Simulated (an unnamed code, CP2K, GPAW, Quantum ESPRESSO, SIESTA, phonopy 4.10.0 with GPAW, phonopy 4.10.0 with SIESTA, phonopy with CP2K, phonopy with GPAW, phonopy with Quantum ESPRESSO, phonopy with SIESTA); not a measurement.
# CdS (Hawleyite): bases and programs for finite displacements, part 2 of 3

Wanted: supercells of CdS (Hawleyite) of one size, with several sources of forces.

Quantum ESPRESSO 7.5; DFT PBE, scalar-relativistic, plane waves, JTH PAW pseudopotentials (first level; the others are named where they enter).

So far, highest frequency (cm⁻¹): step 5 (from forces to phonons, Quantum ESPRESSO PBE (own cell)) 282.

## (7) From forces to phonons, SIESTA PBE SZ

Level of this step: DFT PBE, numerical atomic orbitals (SZ), PseudoDojo norm-conserving pseudopotentials converted to PSML (phonopy 4.10.0 with SIESTA).

Contents of phonons.py:

```python
import numpy as np
import phonopy

ph = phonopy.load('phonopy_disp.yaml', produce_fc=False, is_nac=False)
f = np.load('forces.npy')
ph.forces = f - f.mean(axis=1, keepdims=True)
ph.produce_force_constants()
ph.symmetrize_force_constants()
ph.run_mesh([2, 2, 2], is_gamma_center=True)
for q, w, x in zip(ph.mesh.qpoints, ph.mesh.weights, ph.mesh.frequencies):
    print('q', np.round(q, 4), 'weight', w, 'THz', np.round(x, 3))
ph.run_mesh([15, 15, 15], is_gamma_center=True)
ph.run_thermal_properties(temperatures=[100, 300], cutoff_frequency=0.05)
for t, F, S, C in zip(*ph.thermal_properties.thermal_properties):
    print(f'T {t:.0f} K  F {F:.3f} kJ/mol  S {S:.3f} J/K/mol  Cv {C:.3f} J/K/mol')
```

Run with:

```sh
$ python phonons.py
```

Output:

```text
q [0. 0. 0.] weight 1 THz [-0.    -0.     0.     7.131  7.131  7.131]
q [-0.5  0.   0. ] weight 4 THz [1.34  1.34  4.985 8.078 8.078 9.726]
q [-0.5 -0.5  0. ] weight 3 THz [2.028 2.028 4.958 8.808 9.104 9.104]
T 100 K  F 5.687 kJ/mol  S 25.301 J/K/mol  Cv 28.421 J/K/mol
T 300 K  F -4.070 kJ/mol  S 67.744 J/K/mol  Cv 45.819 J/K/mol
```

Worked out from the results:

- mean frequency: 188.8 cm⁻¹
- Debye temperature (second moment): 399 K
- logarithmic mean frequency: 152 cm⁻¹
- highest optical zone-centre mode (no LO-TO term): 237.9 cm⁻¹
- lowest optical zone-centre mode: 237.9 cm⁻¹
- lowest mode on the q mesh (acoustic ones at the zone centre apart): 44.7 cm⁻¹
- zero-point energy per atom: 35.1 meV
- heat capacity at 300 K: 22.91 J/(mol atoms K)
- vibrational entropy at 300 K: 33.89 J/(mol atoms K)

No LO-TO term; unit eigenvectors of the mass-weighted matrix. The modes at Γ (shares of kinetic energy by element, %):

```csv
mode,frequency (cm⁻¹),symmetry,Cd %,S %
1,0.0,T2,78,22
2,0.0,T2,78,22
3,0.0,T2,78,22
4,237.9,T2,22,78
5,237.9,T2,22,78
6,237.9,T2,22,78
```

Frequencies (cm⁻¹) at each irreducible wavevector; negative means imaginary. Frequencies by wavevector:

```csv
q (fractions),star,mode 1,mode 2,mode 3,mode 4,mode 5,mode 6
0 0 0,1,0,0,0,237.9,237.9,237.9
-0.5 0 0,4,44.7,44.7,166.3,269.5,269.5,324.4
-0.5 -0.5 0,3,67.63,67.63,165.4,293.8,303.7,303.7
```

Phonopy, no LO-TO term. The phonon branches at the labelled points (cm⁻¹):

```csv
point,branch 1,branch 2,branch 3,branch 4,branch 5,branch 6
Γ,0,0,0,238,238,238
halfway,57,57,121,267,273,273
X,68,68,165,294,304,304
halfway,66,81,161,294,301,307
U,59,104,152,293,294,313
jump to K,59,104,152,293,294,313
halfway,28,77,126,256,274,289
Γ,0,0,0,238,238,238
halfway,34,34,121,254,254,283
L,45,45,166,270,270,324
halfway,55,93,153,281,284,319
W,75,108,145,292,305,306
halfway,71,86,158,293,304,305
X,68,68,165,294,304,304
```

The phonon branches as a text plot (rows in cm⁻¹):

```
    318 |                *****                 **********
    304 |          ******     **              *          ********
    291 |        ************** *            *        ***********
    277 |      ***          ** ***         **      ****
    264 |     **              ** **       *  ******
    250 |   **                  *****   *****
    237 |***                       *******
    223 |
    210 |
    196 |
    182 |
    169 |           ****                         ****          **
    155 |         **    **                     **    **     ***
    142 |        *        *****               *        *****
    128 |       *              **            *
    115 |      *          ***    *          *            *
    101 |     *          *   **   *        *           ** ***
     88 |    *          *      *          *          **      **
     74 |            ***        *  *                     ********
     61 |   *  ****** ******     *       *         ** ***
     47 |  * **             **    * *   *      *******
     34 |   *                 ***  * **    ****
     20 | **                     ** *    **
      7 |**                        ******
         Γ           X  U|K            Γ         L        W     X
```

The phonon density of states has structure finer than the step of the table below, so its rows give means over 10 cm⁻¹, whole bins alone (the curve runs from -10 to 344 cm⁻¹). Peaks (cm⁻¹: height): Cd 63.4: 0.0368, 147.9: 0.0458, 272.4: 0.00653; S 290.2: 0.0619, 312.5: 0.0417.

Phonopy on the run's constants, 17x17x17 mesh, Gaussian sigma 2.5 cm-1. The phonon density of states by wavenumber; means over each step; values in 1/cm⁻¹/cell:

```csv
wavenumber (cm⁻¹),Cd,S
0,9.6e-5,2.7e-5
10,7.9e-4,2.1e-4
20,0.00306,7.6e-4
30,0.00746,0.00167
40,0.0172,0.00332
50,0.0302,0.00512
60,0.0353,0.00521
70,0.0269,0.00360
80,0.0161,0.00220
90,0.0160,0.00204
100,0.0166,0.00204
110,0.0117,0.00142
120,0.00405,4.5e-4
130,0.00639,5.5e-4
140,0.0191,8.7e-4
150,0.0404,0.00105
160,0.0165,3.5e-4
170,0.00130,2.6e-5
180,0,0
190,0,0
200,0,0
210,0,0
220,0,0
230,1.7e-5,5.8e-5
240,9.0e-4,0.00347
250,0.00245,0.0108
260,0.00385,0.0201
270,0.00599,0.0373
280,0.00599,0.0484
290,0.00444,0.0567
300,0.00310,0.0343
310,0.00302,0.0371
320,0.00112,0.0200
330,2.9e-5,8.6e-4
```

Harmonic thermodynamic functions per atom, summed by phonopy over a mesh off the zone centre; melting is ignored. Thermodynamic functions:

```csv
T (K),F_vib (meV/atom),S (J/mol-atom/K),C_V (J/mol-atom/K)
0,35.1,0,0
50,34.13,5.245,7.66
100,29.46,12.66,14.21
200,9.62,24.98,20.81
300,-21.13,33.89,22.91
400,-59.88,40.61,23.76
500,-104.8,45.96,24.17
600,-154.8,50.39,24.4
700,-209.1,54.16,24.54
800,-266.9,57.45,24.64
900,-328,60.35,24.7
1000,-391.9,62.96,24.75
```

The highest mode goes from 282 cm⁻¹ in the first level to 324 cm⁻¹ in the same cell.

## (8) Side by side: Quantum ESPRESSO PBE JTH PAW 40 (own cell) and SIESTA PBE SZ

Modes are matched by rank at each shared wavevector, so modes of unlike symmetry can be paired where their order differs.

Numbers from this step:

* root-mean-square difference: 28.13 cm⁻¹
* largest difference: 45.69 cm⁻¹
* root-mean-square difference on the path: 27.2 cm⁻¹
* largest difference on the path: 45.9 cm⁻¹

The 12 of 15 modes that differ most. Frequencies side by side:

```csv
q (reciprocal lattice),mode,Quantum ESPRESSO PBE JTH PAW 40 (own cell) (cm⁻¹),SIESTA PBE SZ (cm⁻¹)
0 0 0,4,216.4,237.9
0 0 0,5,216.4,237.9
0 0 0,6,216.4,237.9
-0.5 0 0,3,131,166.3
-0.5 0 0,4,235.9,269.5
-0.5 0 0,5,235.9,269.5
-0.5 0 0,6,282.4,324.4
-0.5 -0.5 0,1,54.21,67.63
-0.5 -0.5 0,3,141.8,165.4
-0.5 -0.5 0,4,258,293.8
-0.5 -0.5 0,5,258,303.7
-0.5 -0.5 0,6,273.3,303.7
```

Lines: Quantum ESPRESSO PBE JTH PAW 40 (own cell). The phonon branches at the labelled points (cm⁻¹):

```csv
point,branch 1,branch 2,branch 3,branch 4,branch 5,branch 6
Γ,0,0,0,216,216,216
halfway,44,44,106,237,237,245
X,54,54,142,258,258,273
halfway,54,65,138,256,260,273
U,51,84,128,251,262,272
K,51,84,128,251,262,272
halfway,33,63,103,228,240,255
Γ,0,0,0,216,216,216
halfway,32,32,98,226,226,250
L,43,43,131,236,236,282
halfway,50,79,124,244,250,278
W,62,88,123,259,259,271
halfway,58,70,134,258,259,272
X,54,54,142,258,258,273
```

The same for SIESTA PBE SZ:

```csv
point,branch 1,branch 2,branch 3,branch 4,branch 5,branch 6
Γ,0,0,0,238,238,238
X,68,68,165,294,304,304
U,59,104,152,293,294,313
K,59,104,152,293,294,313
Γ,0,0,0,238,238,238
L,45,45,166,270,270,324
W,75,108,145,292,305,306
X,68,68,165,294,304,304
```

The first set of phonon branches as a text plot (rows in cm⁻¹):

```
    318 |
    304 |
    291 |
    277 |           **********                 ******************
    264 |        ************ **             **         *********
    250 |      *****   ***********          *        *****
    237 |    ****            ******       **  ********
    223 |*****                  **************
    210 |
    196 |
    182 |
    169 |
    155 |
    142 |          ******                                     ***
    128 |        **      ***                   ***************
    115 |       *           ****              *
    101 |      *                *           **
     88 |     *          ******  *         *           ******
     74 |    *          *      *  *       *          **      *
     61 |   *        ***        *  *     *          *  **********
     47 |      ****** *********  ** *          ********
     34 |  * **                *** *    *  ****
     20 | ***                     *****  **
      7 |**                         *****
         Γ           X   K             Γ         L        W     X
```

Differences on the mesh leave out the acoustic modes at Γ and count each listed wavevector once.

The largest difference on the solved modes is 45.7 cm⁻¹, 16 % of the first level's highest frequency, between 258 and 304 cm⁻¹ as paired by rank. With one functional a miss of this size is no scatter between programs: it points to the atomic-orbital basis or the pseudopotentials of the second run.

## (9) Forces on displaced supercells, GPAW PBE dzp

Atomic orbitals (dzp) on a grid make a smaller and less complete basis than plane waves.

This step: DFT PBE, scalar-relativistic, numerical atomic orbitals (dzp), GPAW PAW setups (GPAW 26.7.0).

Contents of forces.py:

```python
import os
import numpy as np
from ase.io import read, write
from gpaw import GPAW, FermiDirac
from glob import glob
from ase.parallel import parprint, world

def calculator(label):
    return GPAW(mode='lcao', basis='dzp', h=0.14, xc='PBE', kpts={'size': (4, 4, 4), 'gamma': True},
                occupations=FermiDirac(0.01), convergence={'density': 1e-7}, maxiter=200, txt=label + '.txt')

forces = []
for name in sorted(glob('POSCAR-*')):
    atoms = read(name, format='vasp')
    atoms.calc = calculator(name.replace('POSCAR', 'disp'))
    forces.append(atoms.get_forces())
    parprint(name, 'energy', round(atoms.get_potential_energy(), 6), 'eV  largest force', round(float(abs(forces[-1]).max()), 5), 'eV/A', flush=True)
if world.rank == 0:
    np.save('forces.npy', np.array(forces))
```

Contents of POSCAR:

```
Cd S 
 1.0000000000000000
    -2.9615357000000002    0.0000000000000000    2.9615357000000002
     0.0000000000000000    2.9615357000000020    2.9615357000000007
    -2.9615357000000002    2.9615357000000020    0.0000000000000000
 Cd  S  
   1   1
Direct
 -0.0000000000000000  0.0000000000000000 -0.0000000000000000
  0.2500000000000000  0.2500000000000000  0.2500000000000000
```

Contents of displace.py:

```python
import phonopy
from phonopy.interface.calculator import read_crystal_structure, write_supercells_with_displacements

cell, info = read_crystal_structure('POSCAR', interface_mode='vasp')
ph = phonopy.Phonopy(cell, supercell_matrix=[2, 2, 2], primitive_matrix='P')
ph.generate_displacements(distance=0.01)
write_supercells_with_displacements('vasp', ph.supercell, ph.supercells_with_displacements)
ph.save('phonopy_disp.yaml')
print(len(ph.supercells_with_displacements), 'displaced supercells of', len(ph.supercell), 'atoms')
```

Run with:

```sh
$ python displace.py
$ mpirun -n 4 gpaw python forces.py
```

Output:

```text
POSCAR-001 energy -45.952189 eV  largest force 0.03797 eV/A
POSCAR-002 energy -45.952395 eV  largest force 0.01715 eV/A
```

Hardware: 4 MPI ranks of Arm Neoverse V2, shared host.

Numbers from this step:

```
net force left over, by displaced cell : 0.00123, 0.03557 eV/Å
```

The largest force components lie between 0.017 and 0.038 eV/Å. The forces don't sum to zero: up to 0.036 eV/Å is left over, a ripple of the grid that the frequencies inherit.

## (10) Force constants by phonopy, GPAW PBE dzp

phonons.py is that of step 7.

Run with:

```sh
$ python phonons.py
```

Output:

```text
q [0. 0. 0.] weight 1 THz [-0.     0.     0.     5.707  5.707  5.707]
q [-0.5  0.   0. ] weight 4 THz [-3.417 -3.417  3.565  5.128  5.128  6.094]
q [-0.5 -0.5  0. ] weight 3 THz [-2.63  -2.63   4.342  5.395  5.672  5.672]
T 100 K  F 3.491 kJ/mol  S 12.979 J/K/mol  Cv 21.281 J/K/mol
T 300 K  F -2.524 kJ/mol  S 43.446 J/K/mol  Cv 31.522 J/K/mol
```

Worked out from the results:

* share of modes beyond 3i cm⁻¹ on the dense interpolated mesh: 0.3333
* lowest frequency on the path: -114.0 cm⁻¹
* highest optical zone-centre mode (no LO-TO term): 190.3 cm⁻¹
* lowest optical zone-centre mode: 190.3 cm⁻¹
* lowest mode on the q mesh (acoustic ones at the zone centre apart): -114.0 cm⁻¹

No LO-TO term; unit eigenvectors of the mass-weighted matrix. The modes at Γ (shares of kinetic energy by element, %):

```csv
mode,frequency (cm⁻¹),symmetry,Cd %,S %
1,0.0,T2,78,22
2,0.0,T2,78,22
3,0.0,T2,78,22
4,190.3,T2,22,78
5,190.3,T2,22,78
6,190.3,T2,22,78
```

Frequencies (cm⁻¹) at each irreducible wavevector; negative means imaginary. Frequencies by wavevector:

```csv
q (fractions),star,mode 1,mode 2,mode 3,mode 4,mode 5,mode 6
0 0 0,1,0,0,0,190.3,190.3,190.3
-0.5 0 0,4,-114,-114,118.9,171.1,171.1,203.3
-0.5 -0.5 0,3,-87.72,-87.72,144.8,180,189.2,189.2
```

The thermal lines of the log leave the imaginary modes out and are not taken as results.

The highest mode goes from 282 cm⁻¹ in the first level to 204 cm⁻¹ in the same cell. An imaginary mode of 114i cm⁻¹ appears.

## (11) The two compared: Quantum ESPRESSO PBE JTH PAW 40 (own cell) and GPAW PBE dzp

Modes are paired by rank here, not by symmetry.

Numbers from this step:

| Property | Result |
| --- | --- |
| root-mean-square difference | 91.13 cm⁻¹ |
| largest difference | 157.4 cm⁻¹ |
| root-mean-square difference on the path | 90.7 cm⁻¹ |
| largest difference on the path | 162.6 cm⁻¹ |

The 12 of 15 modes that differ most. Frequencies side by side:

```csv
q (reciprocal lattice),mode,Quantum ESPRESSO PBE JTH PAW 40 (own cell) (cm⁻¹),GPAW PBE dzp (cm⁻¹)
0 0 0,4,216.4,190.3
0 0 0,5,216.4,190.3
-0.5 0 0,1,43.41,-114
-0.5 0 0,2,43.41,-114
-0.5 0 0,4,235.9,171.1
-0.5 0 0,5,235.9,171.1
-0.5 0 0,6,282.4,203.3
-0.5 -0.5 0,1,54.21,-87.72
-0.5 -0.5 0,2,54.21,-87.72
-0.5 -0.5 0,4,258,180
-0.5 -0.5 0,5,258,189.2
-0.5 -0.5 0,6,273.3,189.2
```

Lines: Quantum ESPRESSO PBE JTH PAW 40 (own cell). The phonon branches at the labelled points (cm⁻¹):

```csv
point,branch 1,branch 2,branch 3,branch 4,branch 5,branch 6
Γ,0,0,0,216,216,216
halfway,44,44,106,237,237,245
X,54,54,142,258,258,273
halfway,54,65,138,256,260,273
U,51,84,128,251,262,272
K,51,84,128,251,262,272
halfway,33,63,103,228,240,255
Γ,0,0,0,216,216,216
halfway,32,32,98,226,226,250
L,43,43,131,236,236,282
halfway,50,79,124,244,250,278
W,62,88,123,259,259,271
halfway,58,70,134,258,259,272
X,54,54,142,258,258,273
```

The same for GPAW PBE dzp:

```csv
point,branch 1,branch 2,branch 3,branch 4,branch 5,branch 6
Γ,0,0,0,190,190,190
X,-88,-88,145,180,189,189
U,-101,-53,126,162,181,202
K,-101,-53,126,162,181,202
Γ,0,0,0,190,190,190
L,-114,-114,119,171,171,203
W,-75,-74,125,151,192,196
X,-88,-88,145,180,189,189
```

The first set of phonon branches as a text plot (rows in cm⁻¹):

```
    274 |          ************               *******************
    258 |       *****************           **        ***********
    241 |     ****        *********       **   *********
    225 |******                ****************
    208 |
    192 |
    175 |
    159 |
    142 |          ******                                     ***
    125 |        **      ****                  ***************
    109 |      **            ****            **
     92 |     *           ****   *         **          *****
     76 |    *          **    **  *       *          **     **
     59 |   *     ********      ** *     *          *  **********
     43 |  *  ****        ******  * *   *    **********
     26 | ****                  *******   ***
     10 | *                        **** **
     -7 |*                             *
    -23 |
    -40 |
    -56 |
    -73 |
    -89 |
   -106 |
         Γ           X   K             Γ         L        W     X
```

Differences on the mesh leave out the acoustic modes at Γ and count each listed wavevector once.

The largest difference on the solved modes is 157.4 cm⁻¹, 56 % of the first level's highest frequency, between 43 and 114i cm⁻¹ as paired by rank.

## (12) Forces on displaced supercells, CP2K PBE SZV-MOLOPT-SR-GTH

Gaussian orbitals (SZV-MOLOPT-SR-GTH) carry the states and a plane-wave grid the density; both limit the forces.

This step: DFT PBE, Gaussian and plane waves, SZV-MOLOPT-SR-GTH basis, GTH pseudopotentials (CP2K 2026.2).

Contents of forces.py:

```python
import os
import numpy as np
from ase.io import read, write
from ase.units import Rydberg
from ase.calculators.cp2k import CP2K
from glob import glob

INP = '''&FORCE_EVAL
 &DFT
  &XC
   &XC_FUNCTIONAL PBE
   &END
  &END
  &MGRID
   REL_CUTOFF 60
  &END
  &QS
   EPS_DEFAULT 1E-12
  &END
  &KPOINTS
   SCHEME MONKHORST-PACK 2 2 2
   GAMMA_CENTERED T
  &END
  &SCF
   EPS_SCF 2E-8
   SCF_GUESS ATOMIC
   ADDED_MOS 32
   &DIAGONALIZATION
   &END
   &MIXING
    METHOD BROYDEN_MIXING
    ALPHA 0.2
    NBUFFER 10
   &END
   &SMEAR
    METHOD FERMI_DIRAC
    ELECTRONIC_TEMPERATURE 300
   &END
  &END
 &END
&END'''

def calculator(label):
    return CP2K(command='mpirun -n 4 cp2k.psmp -s', label=label, xc=None, basis_set='SZV-MOLOPT-SR-GTH', basis_set_file='BASIS_MOLOPT',
                potential_file='GTH_POTENTIALS', pseudo_potential='GTH-PBE', cutoff=800 * Rydberg, max_scf=200,
                stress_tensor=False, print_level='MEDIUM', inp=INP)

forces = []
for name in sorted(glob('POSCAR-*')):
    atoms = read(name, format='vasp')
    atoms.calc = calculator(name.replace('POSCAR', 'disp'))
    forces.append(atoms.get_forces())
    print(name, 'energy', round(atoms.get_potential_energy(), 6), 'eV  largest force', round(float(abs(forces[-1]).max()), 5), 'eV/A', flush=True)
    atoms.calc.close()
np.save('forces.npy', np.array(forces))
```

POSCAR is that of step 9.

displace.py is that of step 9.

Run with:

```sh
$ python displace.py
$ python forces.py
```

Output:

```text
POSCAR-001 energy -12247.794762 eV  largest force 0.06329 eV/A
POSCAR-002 energy -12247.794722 eV  largest force 0.0689 eV/A
```

Numbers from this step:

```
net force left over, by displaced cell : 0, 4.00e-5 eV/Å
```

The largest force components lie between 0.063 and 0.069 eV/Å.

(Part 2 of 3 ends here.)

[Host names and launcher messages were left out of these logs when they were recorded.]

[Logs are printed without paths, hosts, clocks, repeated set-up lines and the standing remarks that a program may print on its own settings, such as how far it seeks lower states.]

[Hosts, paths, dates, database ids (printed as entryN), source tags and the programs' standing remarks are cut or masked in the printed files.]
